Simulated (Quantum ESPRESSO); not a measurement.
# Optical response of TlCl

Aim: the dielectric function of TlCl, and the optical constants that follow from it. The cell comes from an older database entry, whose edges can differ from later determinations, mostly by under a per cent.

Main program and level: Quantum ESPRESSO 7.5; DFT, PBE, plane waves with norm-conserving potentials (PseudoDojo), scalar-relativistic, independent-particle optical response without local fields and without the non-local commutator.

This account leaves out most program logs.

The database entry behind the starting cell differs from later determinations by our own check (0.1 to 0.3 % short, probably kX units), so it need not match the best structure at ambient conditions.

### Step 1. Set-up

It takes space group Pm-3m (No. 221, cubic). Conventional cell: a = 3.834 Å, b = 3.834 Å, c = 3.834 Å, α = 90.00°, β = 90.00°, γ = 90.00°. Nearest to Tl lie 8 Cl at 3.32 Å. Cl has 8 Tl at 3.32 Å nearest. Farther neighbours and most contacts between anions are not listed.

### Step 2. Ground state

First the ground state: is it a metal or has it a gap?

This step: DFT, PBE, plane waves with norm-conserving potentials (PseudoDojo), scalar-relativistic, ground state (Quantum ESPRESSO 7.5).

File scf.in:

```
&control
  calculation = 'scf'
  prefix = 'x'
  outdir = './tmp'
  pseudo_dir = './'
  verbosity = 'high'
/
&system
  ibrav = 0
  nat = 2
  ntyp = 2
  ecutwfc = 70
  occupations = 'smearing'
  smearing = 'fd'
  degauss = 0.003675
  nbnd = 14
/
&electrons
  conv_thr = 1e-09
  electron_maxstep = 100
/
ATOMIC_SPECIES
  Tl 1.0 Tl.upf
  Cl 1.0 Cl.upf
CELL_PARAMETERS angstrom
  3.834000000000 0.000000000000 0.000000000000
  0.000000000000 3.834000000000 0.000000000000
  0.000000000000 0.000000000000 3.834000000000
ATOMIC_POSITIONS crystal
  Tl 0.000000000000 0.000000000000 0.000000000000
  Cl 0.500000000000 0.500000000000 0.500000000000
K_POINTS automatic
  6 6 6 0 0 0
```

The run is started by

```sh
> mpirun -n 4 pw.x -nk 4 -in scf.in
```

Wall time 3.5 s (4 MPI ranks of Arm Neoverse V2, shared host); peak memory 0.07 GiB.

Numbers from this step:

| Quantity | Value |
| --- | --- |
| total energy | -154.6 Ry |
| gap on the k-mesh | 2.083 eV |
| direct gap on the mesh | 2.083 eV |

There is a gap, 2.08 eV on this mesh (points off the mesh can give less), so no carriers' term is needed.

### Step 3. Ground state with the final occupations

The ground state once more, with the occupations that the first run showed to fit.

Changes to scf.in since step 2:

```diff
@@ -12,6 +12,3 @@
   ecutwfc = 70
-  occupations = 'smearing'
-  smearing = 'fd'
-  degauss = 0.003675
-  nbnd = 14
+  occupations = 'fixed'
 /
```

The run is started by

```sh
> mpirun -n 4 pw.x -nk 4 -in scf.in
```

Wall time 3.5 s (4 MPI ranks); peak memory 0.07 GiB.

### Step 4. Bands on the whole mesh, 9×9×9

At the fixed density, many empty bands are solved on the mesh of the response, since the spectrum sums over them.

This step: DFT, PBE, plane waves with norm-conserving potentials (PseudoDojo), scalar-relativistic, bands at fixed density (Quantum ESPRESSO 7.5).

nscf.in, as its differences from scf.in of step 3:

```diff
@@ -1,3 +1,3 @@
 &control
-  calculation = 'scf'
+  calculation = 'nscf'
   prefix = 'x'
@@ -5,3 +5,2 @@
   pseudo_dir = './'
-  verbosity = 'high'
 /
@@ -13,2 +12,5 @@
   occupations = 'fixed'
+  nbnd = 33
+  nosym = .true.
+  noinv = .true.
 /
@@ -17,2 +19,3 @@
   electron_maxstep = 100
+  diago_full_acc = .true.
 /
@@ -29,2 +32,2 @@
 K_POINTS automatic
-  6 6 6 0 0 0
+  9 9 9 0 0 0
```

The run is started by

```sh
> mpirun -n 4 pw.x -nk 4 -in nscf.in
```

Elapsed: 4 min, on 4 MPI ranks; peak memory 0.06 GiB; 16 min of CPU time.

### Step 5. Dielectric function

With the density converged, the vertical transitions are summed over the zone.

This step: DFT, PBE, plane waves with norm-conserving potentials (PseudoDojo), scalar-relativistic, independent-particle optical response without local fields and without the non-local commutator (Quantum ESPRESSO 7.5).

File epsilon.in:

```
&inputpp
  prefix = 'x'
  outdir = './tmp'
  calculation = 'eps'
/
&energy_grid
  smeartype = 'gauss'
  intersmear = 0.2
  wmin = 0.0
  wmax = 22
  nw = 500
/
```

The run is started by

```sh
> mpirun -n 4 epsilon.x -nk 4 -in epsilon.in
```

Wall time 1.6 s (4 MPI ranks); peak memory 0.04 GiB.

This step gave:

* electronic dielectric constant ε∞, mean over x, y and z (by symmetry where fewer were run): 4.974
* main peak of Im epsilon, first axis: 5.067 eV

Some rows of epsi_x.dat:

```text
# energy grid [eV]     epsi_x  epsi_y  epsi_z
#
    0.176352705    0.005096752    0.005096752    0.005096752
    1.234468938    0.044183708    0.044183708    0.044183707
    2.292585170    0.504160348    0.504160349    0.504160346
    3.350701403    1.815836335    1.815836337    1.815836333
    4.408817635    5.408837165    5.408837168    5.408837162
    5.466933868    9.181920081    9.181920084    9.181920078
    6.525050100    3.054441404    3.054441407    3.054441399
    7.583166333    2.296049526    2.296049530    2.296049521
    8.641282565    1.731816903    1.731816908    1.731816897
    9.699398798    1.898964513    1.898964519    1.898964506
   10.757515030    2.408243504    2.408243510    2.408243495
   11.815631263    1.151898461    1.151898469    1.151898452
   12.873747495    1.848282900    1.848282908    1.848282889
   13.931863727    1.598316082    1.598316091    1.598316070
   14.989979960    1.522692740    1.522692750    1.522692726
   16.048096192    1.233151323    1.233151334    1.233151307
   17.106212425    1.226125813    1.226125826    1.226125795
   18.164328657    0.848129679    0.848129693    0.848129660
   19.222444890    0.928792236    0.928792252    0.928792215
   20.280561122    0.402036515    0.402036533    0.402036491
   21.338677355    0.338472527    0.338472548    0.338472501
```

Values under the direct gap are tails of Lorentzian lines. The Im ε, any direction by photon energy; read off at these points:

```
photon energy (eV)  Im ε, any direction
              0.00                    0
              0.50               0.0149
              1.00               0.0330
              1.50               0.0613
              2.00                0.138
              2.50                0.502
              3.00                0.929
              3.50                 1.27
              4.00                 4.38
              4.50                 5.05
              5.00                 9.54
              5.07                 10.2
              5.33                 10.1
              5.50                 8.59
              6.00                 5.67
              6.50                 3.35
              7.00                 3.27
              7.27                 3.60
              7.50                 2.33
              8.00                 2.63
              8.50                 1.72
              9.00                0.718
              9.50                 1.72
             10.00                 2.86
             10.50                 3.14
             11.00                 2.17
             11.50                 1.19
             12.00                 1.07
             12.50                 1.39
             13.00                 1.74
             13.50                 1.82
             14.00                 1.69
             14.50                 2.06
             15.00                 1.52
             15.50                 1.75
             16.00                 1.19
             16.50                 1.46
             17.00                 1.33
             17.50                0.946
             18.00                0.818
             18.50                0.779
             19.00                0.817
             19.50                0.805
             20.00                0.423
             20.50                0.435
             21.00                0.382
             21.50                0.415
             22.00                0.368
```

Re ε, any direction against photon energy:

```
photon energy (eV)  Re ε, any direction
                 0                 4.97
                 1                 5.13
                 2                 5.80
                 3                 6.20
                 4                 8.20
                 5                 6.26
                 6               -0.327
                 7                0.268
                 8               0.0391
                 9                0.789
                10                 1.84
                11               -0.366
                12                0.607
                13                0.706
                14                0.717
                15                0.226
                16                0.360
                17                0.106
                18                0.149
                19                0.270
                20                0.138
                21                0.393
                22                0.524
```

The loss function −Im 1/ε at q → 0, any direction has structure finer than the step of the table below, so its rows give means over 0.5 eV, whole bins alone (the curve runs from 0 to 22 eV). Peaks (eV: height): 8.86: 1.01, 11.46: 0.794, 19.93: 2.19.

Values under the direct gap are tails of Lorentzian lines. Loss function −Im 1/ε at q → 0, any direction against energy loss; means over each step:

```
energy loss (eV)  loss function −Im 1/ε at q → 0, any direction
             0.5                                         5.9e-4
             1.0                                        0.00126
             1.5                                        0.00217
             2.0                                        0.00467
             2.5                                         0.0156
             3.0                                         0.0325
             3.5                                         0.0337
             4.0                                         0.0495
             4.5                                         0.0692
             5.0                                         0.0782
             5.5                                          0.126
             6.0                                          0.202
             6.5                                          0.289
             7.0                                          0.305
             7.5                                          0.353
             8.0                                          0.353
             8.5                                          0.535
             9.0                                          0.632
             9.5                                          0.293
            10.0                                          0.271
            10.5                                          0.330
            11.0                                          0.491
            11.5                                          0.682
            12.0                                          0.622
            12.5                                          0.391
            13.0                                          0.476
            13.5                                          0.474
            14.0                                          0.513
            14.5                                          0.488
            15.0                                          0.686
            15.5                                          0.641
            16.0                                          0.752
            16.5                                          0.727
            17.0                                          0.821
            17.5                                           1.06
            18.0                                           1.14
            18.5                                           1.17
            19.0                                           1.09
            19.5                                           1.35
            20.0                                           2.05
            20.5                                           1.65
            21.0                                           1.39
            21.5                                           1.15
```

Table of refractive index n and extinction k by photon energy:

```
photon energy (eV)      n        k
               0.0   2.23        0
               0.5   2.24  0.00332
               1.0   2.26  0.00728
               1.5   2.31   0.0132
               2.0   2.41   0.0286
               2.5   2.49    0.101
               3.0   2.50    0.186
               3.5   2.64    0.241
               4.0   2.96    0.740
               4.5   2.66    0.950
               5.0   2.97     1.61
               5.5   1.98     2.16
               6.0   1.63     1.73
               6.5   1.15     1.45
               7.0   1.33     1.23
               7.5   1.14     1.03
               8.0   1.15     1.14
               8.5  0.900    0.954
               9.0  0.963    0.373
               9.5   1.40    0.612
              10.0   1.62    0.883
              10.5   1.34     1.17
              11.0  0.958     1.13
              11.5  0.906    0.659
              12.0  0.959    0.558
              12.5   1.21    0.574
              13.0   1.14    0.765
              13.5   1.17    0.774
              14.0   1.13    0.749
              14.5   1.13    0.915
              15.0  0.938    0.809
              15.5   1.02    0.861
              16.0  0.896    0.666
              16.5  0.860    0.850
              17.0  0.848    0.783
              17.5  0.726    0.651
              18.0  0.700    0.584
              18.5  0.724    0.538
              19.0  0.752    0.543
              19.5  0.618    0.651
              20.0  0.540    0.391
              20.5  0.621    0.351
              21.0  0.686    0.279
              21.5  0.733    0.283
              22.0  0.763    0.241
```

The reflectivity at normal incidence, any direction has structure finer than the step of the table below, so its rows give means over 0.5 eV, whole bins alone (the curve runs from 0 to 22 eV). Peaks (eV: height): 5.51: 41.6, 6.00: 34.3, 6.48: 32.7, 7.32: 26.0, 8.38: 26.2, 10.98: 25.4, 19.66: 22.4.

Reflectivity at normal incidence, any direction against photon energy; means over each step:

```
photon energy (eV)  reflectivity at normal incidence, any direction (%)
               0.5                                                 14.6
               1.0                                                 15.0
               1.5                                                 15.7
               2.0                                                 17.2
               2.5                                                 19.0
               3.0                                                 19.8
               3.5                                                 21.3
               4.0                                                 25.8
               4.5                                                 26.8
               5.0                                                 33.7
               5.5                                                 39.2
               6.0                                                 31.5
               6.5                                                 26.9
               7.0                                                 21.4
               7.5                                                 20.4
               8.0                                                 22.3
               8.5                                                 21.7
               9.0                                                 7.39
               9.5                                                 8.54
              10.0                                                 14.0
              10.5                                                 19.7
              11.0                                                 21.3
              11.5                                                 13.5
              12.0                                                 7.20
              12.5                                                 8.73
              13.0                                                 12.0
              13.5                                                 12.1
              14.0                                                 11.7
              14.5                                                 16.3
              15.0                                                 15.4
              15.5                                                 14.8
              16.0                                                 12.6
              16.5                                                 16.1
              17.0                                                 16.3
              17.5                                                 15.6
              18.0                                                 14.3
              18.5                                                 11.8
              19.0                                                 11.5
              19.5                                                 18.6
              20.0                                                 14.9
              20.5                                                 9.13
              21.0                                                 6.87
              21.5                                                 5.27
```

At chosen wavelengths:

```
wavelength (nm)     n      k  R (%)     1/α
           1064  2.28  0.009   15.2  9.5 µm
            633  2.40  0.026   16.9  1.9 µm
            450  2.67  0.280   21.2  128 nm
            405  2.57  0.185   19.6  174 nm
            308  2.93  0.784   27.0   31 nm
            248  2.97  1.604   35.2   12 nm
            193  1.34  1.550   32.0  9.9 nm
```

Below the direct gap, k and the depth come from the tails of the Lorentzian lines, not from transitions.

### Step 6. Results

```yaml
electronic_dielectric_constant_eps_infinity_mean_over_x_y_and_z_by_symmetry_where_fewer_were_run_independent_particles: 4.97
main_peak_of_im_epsilon_first_axis: 5.07 eV
```

In words: At this level (PBE, independent particles) TlCl has ε∞ = 4.97 and n = 2.25 at 1550 nm, and Im ε peaks at 5.1 eV. Distinct maxima of Im ε, read by a parabola through the highest points, lie at 4.44 eV (5.6), 5.07 eV (10), 5.34 eV (10) and 5.96 eV (6.0). Excitons and phonon-assisted transitions are missing, and so are local fields; PBE gaps are as a rule too small, which pulls the onset down and ε∞ up, while the missing spin-orbit coupling works the other way with such heavy atoms. Spin-orbit coupling is left out although heavy atoms are present. epsilon.x leaves out the commutator of the non-local potential, so its intensities are off, as a rule too high. The sum runs over mesh points, so small or evenly spaced maxima can still be ripples of the mesh.

[Machine, clock, banner and «Message from routine» lines are left out of the logs.]

[Logs are printed without paths, hosts, clocks, repeated set-up lines and the standing remarks that a program may print on its own settings, such as how far it seeks lower states.]

[Hosts, paths, dates, database ids (printed as entryN), source tags and the programs' standing remarks are cut or masked in the printed files.]
